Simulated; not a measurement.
System: CaTiO3 (I4/mcm).

```
Ca Ti O
1.0
    -2.74920    2.74920    3.89140
     2.74920   -2.74920    3.89140
     2.74920    2.74920   -3.89140
Ca Ti O
2 2 6
Direct
  0.75000 0.25000 0.50000
  0.25000 0.75000 0.50000
  0.00000 0.00000 0.00000
  0.50000 0.50000 0.00000
  0.25000 0.25000 0.00000
  0.75000 0.75000 0.00000
  0.72840 0.22840 0.95680
  0.22840 0.27160 0.50000
  0.27160 0.77160 0.04320
  0.77160 0.72840 0.50000
```

The cell and positions come from the Crystallography Open Database and are kept as given unless a step says otherwise. PAW set soft_2, made with PBE.

Gaps computed with an electronic-structure code without a self-energy: LDA 1.86 eV and PBE0 4.16 eV.

What gap should G0W0 on LDA give (4×4×4 mesh, 755 empty bands, screening to 200 eV, default PAW files)?

About 3.60 eV: on its mesh the run moves the gap from 1.86 eV by +1.74 eV. Among the scalar-relativistic levels given, PBE0 is nearest (+0.56 eV). Bands and cutoff are finite, so the gap is not at the basis limit. The miss can reach some tenths of an eV and take either sign; the mesh is an error of its own.

Wall times of the underlying runs (CaTiO3, 10 atoms, cutoff 420 eV), all on 1 × NVIDIA H100 80GB HBM3 (shared by up to 3 runs) with 3 threads of AMD EPYC 7R13 (Zen 3), shared host:

| run | level | k-mesh | empty bands | screening cutoff | frequencies | wall time |
| --- | --- | --- | --- | --- | --- | --- |
| SCF and bands | LDA | 6×6×6 | – | – | – | 7.5 s |
| G0W0 | LDA | 4×4×4 | 755 | 200 eV | contour deformation | 28 s |
| SCF and bands | PBE0 | 4×4×4 | – | – | – | 45 s |

[Paths, hosts, dates, memory and timing lines, banners, echoed tables and standing remarks are left out of the program output.]

[Logs are printed without paths, hosts, clocks, repeated set-up lines and the standing remarks that a program may print on its own settings, such as how far it seeks lower states.]

[Runs of the session that timed out or met a known fault of the program may be left out.]

[Cells called generated may have been cut or substituted from an entry of the Crystallography Open Database or the Materials Project.]

[Hosts, paths, dates, database ids (printed as entryN), source tags and the programs' standing remarks are cut or masked in the printed files.]
